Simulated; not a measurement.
# S_O (−1) in a 80-atom cell of In2O3 (R-3c), part 2 of 2

Wanted: the geometry of S_O at charge −1 in In2O3 (R-3c), and the states that it brings. We take a cell of 80 host atoms with 1 O taken out and 1 S put in.

Plane-wave PAW DFT, r2SCAN; relaxation and single points of a defect supercell at fixed charge in a uniform background.

So far: The starting structure; Relaxation, r2SCAN.

**3. Single point**

Level of this step: plane-wave PAW DFT, r2SCAN; single point of a charged defect supercell on the structure relaxed with r2SCAN; PAW set soft_1.

Defect states can disperse in a cell of this size, so the energy is taken again at a 2×2×2 shifted mesh, on the relaxed structure. This run also reports how far each state near the gap is spread, and the spin density at the nuclei.

The sampling is now a 2×2×2 shifted mesh.

File qm1_M1.point/input.yaml:

```yaml
crystal:
  checkpoint: "../qm1_M1.relax.run"
  host: checkpoint
total_charge: -1
basis:
  ecutwfc: 500
  xc_grid: 2
hamiltonian:
  xc: r2scan
  pseudopotentials: { kind: paw, paw: { folder: soft_1 } }
kpoints:
  mp_grid: { grid: [2, 2, 2], shift: [0.5, 0.5, 0.5] }
magnetization:
  spin_polarized: true
  initial_magnetization: 1
  spin_locking: { lock_magnetization: hard }
scf:
  occupations: { method: fermi_dirac, width: 0.01 }
  max_iter: 100
output:
  forces: true
  eigenvalues: true
  charged_corrections:
    epsilon: [5.22, 5.22, 4.98]
    static_epsilon: [12.14, 12.14, 15.15]
    defect_position: [0.523294, 0.375, 0.726706]
  eigenstates: { localisation: true }
  populations: true
  efg: {}
  band_densities: [{ bands: [v1, v1] }, { bands: [c1, c1] }]
  write_density: true
  write_potential: true
  volumetric_format: npy
  elf: true
checkpoint:
  read: "../qm1_M1.relax.run"
  write: "../qm1_M1.point.run"
  compress: false
  write_wavefunctions: false
  write_every: 100000
```

On the command line:

```sh
$ dft run input.yaml --threads 8 --pin off --max-ram 15073MiB --backend cpu --events-out ev --progress --plain --runs-dir out
```

Numbers of over 12 decimals in the logs are rounded to 6 here.

Log:

```text
[...]
crystal.checkpoint: the structure is that of <dir>, a `relax` run, at its step 5: its result, under r2scan at a charge of -1 e; 80 atoms read, 0 with a starting moment; crystal.structure_sha256 for this input is
In: output.efg is read without spin–orbit coupling, which moves field gradients at and beside such atoms by some per cent and up to a factor of two; PAW files take it under magnetization.noncollinear and magnetization.spin_orbit
[...]
Crystal: 80 atoms, lattice volume = 1020.616 Å³
Basis set: ecut = 500 eV, 25859 PW (Γ), exchange–correlation on 180×180×180 points (8 copies of the dense FFT grid, shifted against one another)
Bands: 433, of which v1, the nominal top of the filled ones, is band 353 counted from 1 (352 counted from 0)
Symmetry: 1 space group operations
[...]
k-points: 4 of 8 (time reversal used)
[...]
Stability of the state it starts from, as read at its close in the collinear treatment: not read, because the mixer in use, unlike msr1, does not test its closes by its own steps (another_mixer); its run was given moments
Starting moments: Σ|m| = 1 μB on 80 of 80 sites; this step starts from the density that it was given
[...]
SCF iter   8: F=-207218.311548 eV  HF=-207218.311548 eV  |F-HF|=3.52e-8  |Δ(HF+E_count)|=   8.63e-8  Δρ=1.04e-6 (↑1.04e-6 ↓9.14e-7)  dr2=2.70e-8  dr2_τ=3.74e-10  dr2_m=3.64e-10  M=1.000 μB ∫|m|=1.055 μB  ethr=1.42e-11  ⟨swp⟩=9.5  Hψ=19628  notcnv=0
SCF 1 converged in 8 iterations: F = -207218.311548 eV  dr2 = 2.70e-8
[...]
this state was not tested for a lower state beside it, because the mixer in use, unlike msr1, does not test its closes by its own steps (another_mixer; see scf.mixing.algorithm and scf.lower_state_search)
SCF converged after 8 iterations
Magnetization: 1.0000 μB (353.0000 up, 352.0000 down)
Absolute magnetization: 1.0306 μB (∫|ρ↑−ρ↓|, with the PAW one-centre terms)
[...]
Per-site moments (μB) at R_I (Å): [(0.00364256, 0.875944), (0.00419459, 0.877624), (0.00313935, 0.869804), [... 77 left out ...]
Free energy (F): -207218.311548 eV
[...]
Internal energy: -207218.311548 eV  (E = F + TS)
E sigma→0 (E₀):  -207218.311548 eV
Fermi energy:    11.437827 (↑ 12.207966, ↓ 9.996044) eV
[...]
--- Forces (eV/Å), atoms counted from 1 ---
  atom   1  In     0.00059068    -0.00114541    -0.00104424
  atom   2  In    -0.00052998     0.00121797    -0.00111020
  [... 3 atoms left out ...]
  atom   6  O     -0.01358979     0.02851956     0.00235945
  [... 4 atoms left out ...]
  atom  11  In     0.00538351     0.00420954    -0.00683162
  atom  12  In     0.00174560     0.00655524     0.00636908
  [... 5 atoms left out ...]
  atom  18  O      0.01051384     0.01589323    -0.00200080
  [... 18 atoms left out ...]
  atom  37  O      0.03168028     0.00276833    -0.00252621
  atom  38  O      0.00880197     0.01638575     0.00188568
  [... 14 atoms left out ...]
  atom  53  In     0.00670024    -0.00240166    -0.00713815
  [... 1 atom left out ...]
  atom  55  S     -0.01192119    -0.01995202    -0.00001709
  [... 4 atoms left out ...]
  atom  60  O      0.00413708    -0.01623156    -0.00407799
  [... 13 atoms left out ...]
  atom  74  In    -0.00460177     0.00488764     0.00808541
  [... 6 atoms left out ...]
  max |Σ_I F_I| component: 2.89e-4 eV/Å
--- PAW observables at the nuclei: V_zz in 10²¹ V/m², potentials from the cell's mean, atoms counted from 1 ---
  [... 10 lines on atoms farther from the defect left out ...]
  atom   6  O  V_zz =    +3.987810   η = 0.7683   by run symmetry: allowed
            electrostatic potential = -627.784028 V   contact ρ = 2156.811977 e/Å³   contact ρ_s (e/Å³): all electrons +0.320944, valence +0.319401
  [... 8 lines on atoms farther from the defect left out ...]
  atom  11  In V_zz =    -8.518630   η = 0.7180   by run symmetry: allowed
[...]
atom  12  In V_zz =    -8.521510   η = 0.7183   by run symmetry: allowed
[...]
atom  18  O  V_zz =    -4.270120   η = 0.3120   by run symmetry: allowed
[...]
atom  37  O  V_zz =    +3.987537   η = 0.7683   by run symmetry: allowed
[...]
atom  38  O  V_zz =    -4.269415   η = 0.3122   by run symmetry: allowed
[...]
atom  53  In V_zz =    -8.294024   η = 0.8471   by run symmetry: allowed
[...]
atom  55  S  V_zz =    -4.731978   η = 0.7558   by run symmetry: allowed
[...]
atom  60  O  V_zz =    -3.811147   η = 0.7010   by run symmetry: allowed
[...]
atom  74  In V_zz =    -8.293816   η = 0.8480   by run symmetry: allowed
[...]
F Makov-Payne    = n/a  (the rows are of the electrons' constant alone; dft place-levels tells what screens the charge)
[...]
--- Band table (eV; the first three rows and the last of 8) ---
[...]
[... further k-points left out ...]
--- Löwdin populations: 80 sites ---
  site symbol       q [e]    m [muB]
     0     In     11.7606     0.0173
     1     In     11.7646     0.0193
  [... 3 atoms left out ...]
     5      O      6.7965     0.0087
  [... 4 atoms left out ...]
    10     In     11.8524     0.0173
    11     In     11.8524     0.0173
  [... 5 atoms left out ...]
    17      O      6.7965     0.0089
  [... 18 atoms left out ...]
    36      O      6.7965     0.0087
    37      O      6.7965     0.0089
  [... 14 atoms left out ...]
    52     In     11.8904     0.0135
  [... 1 atom left out ...]
    54      S      6.2600     0.0135
  [... 4 atoms left out ...]
    59      O      6.7897     0.0090
  [... 13 atoms left out ...]
    73     In     11.8904     0.0135
  [... 6 atoms left out ...]
  spilling = 0.003748 (of n_electrons = 705.000000)
--- Band densities, each state counted as filled ---
  window                                       electrons  max residual (eV)  cut levels
  bands: [v1, v1]                    1.000000 + 1.000000             1.3e-4           0
  bands: [c1, c1]                    1.000000 + 1.000000             1.4e-4           0
```

Wall time 3.9 min (8 threads of AMD EPYC 7R32 (Zen 2), shared host); peak memory 11 GiB.

Under r2SCAN at a 2×2×2 shifted mesh the largest force component on this structure is 0.03 eV/Å.

States next to the filling edge at the first k-point, on the run's own zero (eigenstates.tsv). The participation number counts the atoms that a state is spread over, of 80; bands count from 0.

| spin | band | energy (eV) | occupation | participation | largest share on | share |
| --- | --- | --- | --- | --- | --- | --- |
| down | 346 | 8.568 | 1.00 | 45.0 | O57 | 0.03 |
| down | 347 | 8.586 | 1.00 | 37.9 | O6 | 0.05 |
| down | 348 | 8.600 | 1.00 | 37.6 | O50 | 0.05 |
| down | 349 | 8.847 | 1.00 | 12.9 | S55 | 0.23 |
| down | 350 | 8.991 | 1.00 | 9.2 | S55 | 0.29 |
| down | 351 | 9.019 | 1.00 | 6.1 | S55 | 0.38 |
| down | 352 | 10.952 | 0.00 | 79.5 | In2 | 0.01 |
| down | 353 | 12.765 | 0.00 | 79.4 | O35 | 0.01 |
| down | 354 | 14.002 | 0.00 | 70.0 | In12 | 0.02 |
| down | 355 | 14.027 | 0.00 | 72.9 | In72 | 0.02 |
| down | 356 | 14.065 | 0.00 | 75.2 | O5 | 0.02 |
| up | 347 | 8.568 | 1.00 | 37.8 | O6 | 0.05 |
| up | 348 | 8.582 | 1.00 | 37.6 | O50 | 0.05 |
| up | 349 | 8.830 | 1.00 | 12.9 | S55 | 0.23 |
| up | 350 | 8.973 | 1.00 | 9.2 | S55 | 0.29 |
| up | 351 | 9.003 | 1.00 | 6.1 | S55 | 0.38 |
| up | 352 | 10.915 | 1.00 | 79.5 | In2 | 0.01 |
| up | 353 | 12.730 | 0.00 | 79.4 | O35 | 0.01 |
| up | 354 | 13.965 | 0.00 | 70.0 | In12 | 0.02 |
| up | 355 | 13.991 | 0.00 | 73.0 | In72 | 0.02 |
| up | 356 | 14.029 | 0.00 | 75.2 | O5 | 0.02 |
| up | 357 | 14.158 | 0.00 | 65.0 | In12 | 0.03 |

Löwdin populations of the atoms near the centre, and their excess over far atoms of the same element, which can also hold differences between inequivalent host sites (the log counts sites from 0):

| atom | distance from the centre (Å) | electrons | excess |
| --- | --- | --- | --- |
| S55 | 0.13 | 6.260 | - |
| In12 | 2.39 | 11.852 | 0.091 |
| In11 | 2.39 | 11.852 | 0.091 |
| In74 | 2.43 | 11.890 | 0.129 |
| In53 | 2.43 | 11.890 | 0.129 |
| O37 | 2.87 | 6.797 | 0.004 |
| O6 | 2.87 | 6.797 | 0.004 |
| O38 | 3.01 | 6.797 | 0.004 |

The atoms' spheres hold 0.51 of the 1 μB, none over 0.02 μB.

Isotropic hyperfine couplings from the contact spin densities (Fermi contact term with core polarisation, no dipolar part), the largest:

| atom | isotope | distance from the centre (Å) | contact spin density (e/Å³) | A (MHz) |
| --- | --- | --- | --- | --- |
| In2 | 115In | 3.79 | 2.86 | 418.1 |
| In51 | 115In | 3.78 | 2.86 | 418.1 |
| In44 | 115In | 3.64 | 2.83 | 413.4 |
| In33 | 115In | 3.64 | 2.83 | 413.4 |
| In61 | 115In | 6.02 | 2.76 | 402.4 |
| In62 | 115In | 6.03 | 2.76 | 402.4 |
| In41 | 115In | 4.19 | 2.73 | 398.8 |
| In42 | 115In | 4.18 | 2.73 | 398.8 |
| In71 | 115In | 5.24 | 2.67 | 390.5 |
| In22 | 115In | 5.23 | 2.67 | 390.5 |

Spin density in the bc plane at fractional x = 0.523, through the centre, with atoms of O and In and S within 0.45 Å of it.

Ten even steps from '0' (-0.07 × 1e-2 e/Å³) to '9' (1.75 × 1e-2 e/Å³), each cell a mean:
```
001111100000001100011110000000000
000000000000011110000000000000111
000000000000011100000000000111110
000000000000001100000000000001110
001000000011100000011000000000000
002210000023220000023200000252000
000110000012112000001100000179400
010000000001222100000000000014310
111100000000011100000000000000000
100001000000000000000010000000000
110001100000000000000011000000001
111111100000000000010011100000000
011111100000011000000111100000010
000000000000111100000000000000111
000000000001111110000000000111111
000000000000111100000000000001111
001100000000001100011000000000011
001320000014520000033100000253000
000121000003981000001100000179400
111000000000242001100000000013310
111110000000000001001000000000000
110011000000000011000110000000000
111001100000000011100110000000000
111111110000000011111111000000000
```
Columns run along b (11.6 Å), rows up along c (11.6 Å). Atoms in or near the plane, at fractional coordinates: O at (0.13, 0.27), O at (0.12, 0.77), O at (0.62, 0.28), O at (0.63, 0.77), In at (0.07, 0.07), O at (0.37, 0.23), In at (0.07, 0.57), S at (0.37, 0.71), In at (0.57, 0.08), O at (0.88, 0.23), O at (0.87, 0.73).

Electrostatic potential energy in the bc plane at fractional x = 0.523, through the centre, with atoms of O and In and S within 0.45 Å of it. With pseudopotentials it is smooth inside the atoms' cores, unlike the true potential.

Ten even steps from '0' (-26 eV) to '9' (15 eV), each cell a mean:
```
999887889987788999998888998777899
999999999987557899999999998754689
999999999998645789999999999854468
999999999998876789999999999986568
985689999865688899846899999778888
983038999720027899820389997102799
887426999840001789974379998400179
656789999984000478778899999962268
311268999999754676324689999999887
400015899999999987200158999999998
741003799999999998510016899999999
986324789989999999863225889999999
999877899887788999998767888888899
999999999975446899999999998865689
999999999987434789999999999864468
999999999998765789999999999987667
996689999986788889646899999778888
995126999940048999711489898202699
888525898971004888874489888400179
656788999998423875568899999962158
411258999999999862013799999999888
510015899999999973000279999999998
851002689999999987300148999999999
986423689999999999753358999999999
```
Columns run along b (11.6 Å; values clipped at the 3rd and 97th percentile), rows up along c (11.6 Å). Atoms in or near the plane, at fractional coordinates: O at (0.13, 0.27), O at (0.12, 0.77), O at (0.62, 0.28), O at (0.63, 0.77), In at (0.07, 0.07), O at (0.37, 0.23), In at (0.07, 0.57), S at (0.37, 0.71), In at (0.57, 0.08), O at (0.88, 0.23), O at (0.87, 0.73).

ELF in the bc plane at fractional x = 0.523, through the centre, with atoms of O and In and S within 0.45 Å of it. It is the smooth field of the valence electrons, not physical close to the nuclei.

Values, 13 rows by 16 columns, each cell a mean:
```
0.03 0.06 0.10 0.08 0.13 0.21 0.16 0.08 0.03 0.05 0.09 0.08 0.13 0.20 0.15 0.07
0.27 0.23 0.05 0.05 0.20 0.25 0.18 0.14 0.24 0.27 0.07 0.03 0.09 0.14 0.18 0.14
0.56 0.78 0.50 0.14 0.64 0.77 0.64 0.22 0.45 0.79 0.59 0.13 0.43 0.70 0.44 0.13
0.23 0.67 0.77 0.25 0.49 0.52 0.31 0.66 0.22 0.61 0.78 0.36 0.25 0.69 0.65 0.44
0.16 0.16 0.28 0.13 0.10 0.53 0.73 0.81 0.29 0.17 0.27 0.17 0.06 0.27 0.62 0.44
0.17 0.09 0.16 0.11 0.29 0.18 0.25 0.44 0.22 0.15 0.14 0.13 0.32 0.32 0.10 0.10
0.06 0.14 0.15 0.10 0.29 0.29 0.12 0.04 0.05 0.12 0.16 0.13 0.28 0.48 0.25 0.05
0.07 0.05 0.05 0.06 0.06 0.13 0.18 0.12 0.10 0.06 0.05 0.07 0.06 0.12 0.16 0.11
0.40 0.58 0.25 0.05 0.27 0.39 0.21 0.14 0.48 0.63 0.27 0.05 0.25 0.38 0.20 0.13
0.35 0.78 0.75 0.21 0.41 0.73 0.66 0.26 0.37 0.78 0.74 0.21 0.39 0.74 0.66 0.27
0.14 0.34 0.60 0.30 0.12 0.56 0.72 0.53 0.15 0.32 0.55 0.26 0.11 0.57 0.71 0.56
0.16 0.09 0.15 0.09 0.16 0.12 0.28 0.26 0.16 0.08 0.15 0.09 0.16 0.11 0.29 0.29
0.11 0.15 0.17 0.13 0.46 0.49 0.14 0.04 0.11 0.16 0.17 0.13 0.46 0.44 0.12 0.04
```
Columns run along b (11.6 Å), rows up along c (11.6 Å). Atoms in or near the plane, at fractional coordinates: O at (0.13, 0.27), O at (0.12, 0.77), O at (0.62, 0.28), O at (0.63, 0.77), In at (0.07, 0.07), O at (0.37, 0.23), In at (0.07, 0.57), S at (0.37, 0.71), In at (0.57, 0.08), O at (0.88, 0.23), O at (0.87, 0.73).

From the caveats of place-levels on the r2SCAN run of this state at a 2×2×2 shifted mesh, each cut to its opening words:

- charge −1 (1 μB): it parts from the run at its places by a charge that spreads by about 4.1 Å along one vector (1.6 Å or more is wide), by its potential at epsilon [5.22, 5.22, [...]
- charge −1 (1 μB): a band-filling correction moves a carrier to the host's band edge, which changes its energy by -1.340 eV
- charge −1 (1 μB): its displacements don't fall off away from the defect: farther atoms stand 0.026 Å off the host's places
- charge −1 (1 μB): its moments are held at its close (magnetization.spin_locking), by a field of 0.486 eV a Bohr magneton, and its energy and levels are of the state that this [...]
- charge −1 (1 μB): flagged: stability check not made

**4. What came out**

```json
{
  "charge": "−1",
  "total moment": "1.00 μB, locked in the input",
  "energy gained in the first finished relaxation of this state as set up": "3.77 eV, from the randomly displaced start",
  "largest displacement from the ideal sites": "0.30 Å",
  "neighbours of S55": "In 2.36, In 2.36, In 2.49, In 2.49, O 2.99, O 2.99, O 3.04, O 3.04 Å",
  "move of S55 off its site": "0.14 Å",
  "states at the filling edge": "highest filled above lowest empty"
}
```

**Reading.** At charge −1 the cell relaxes by 3.77 eV from its start (a figure that depends in part on that start) in its first finished relaxation; after the last one (r2SCAN) atoms stand up to 0.30 Å from the ideal sites. place-levels (r2SCAN) holds charge −1 at 1 μB, and puts (0/−1) at 1.82 eV (with band filling) above the valence top, with a gap of 1.80 eV. The energy fell by 3.766 eV from the randomly displaced start; against the sites as typed, In53 ends farthest off, by 0.30 Å, once the mean shift is taken out. Against a neutral run at the same places, place-levels reads the difference in charge as wide (4.06 Å where it is widest against the cell, wide from 1.57 Å); the carrier so read can be that of either run. Under r2SCAN at a 2×2×2 shifted mesh, the highest filled level lies above the lowest empty one, over k-points or spin channels, under a smearing of 0.01 eV. Under r2SCAN at a 2×2×2 shifted mesh, the place-levels run that reads this state adds a band-filling term of -1.34 eV, which it does where it finds carriers beyond a band edge of the host. Under r2SCAN the spin or a carrier reads as spread out; as far as it is, those hyperfine couplings shrink as the cell grows and aren't those of a centre alone. Keep in mind: r2SCAN makes the gap too small and tends to spread out bound carriers; spin–orbit coupling, which can matter with heavy atoms, is left out.

[Logs are printed without paths, hosts, clocks, repeated set-up lines and the standing remarks that a program may print on its own settings, such as how far it seeks lower states.]

[Hosts, paths, dates, database ids (printed as entryN), source tags and the programs' standing remarks are cut or masked in the printed files.]

[A defect's name tells the site on which it was built; relaxed atoms can leave that site.]

[For some hosts the program warned that the k-mesh of the response run may be too coarse for force constants and the static dielectric constant; such warnings are not shown here.]
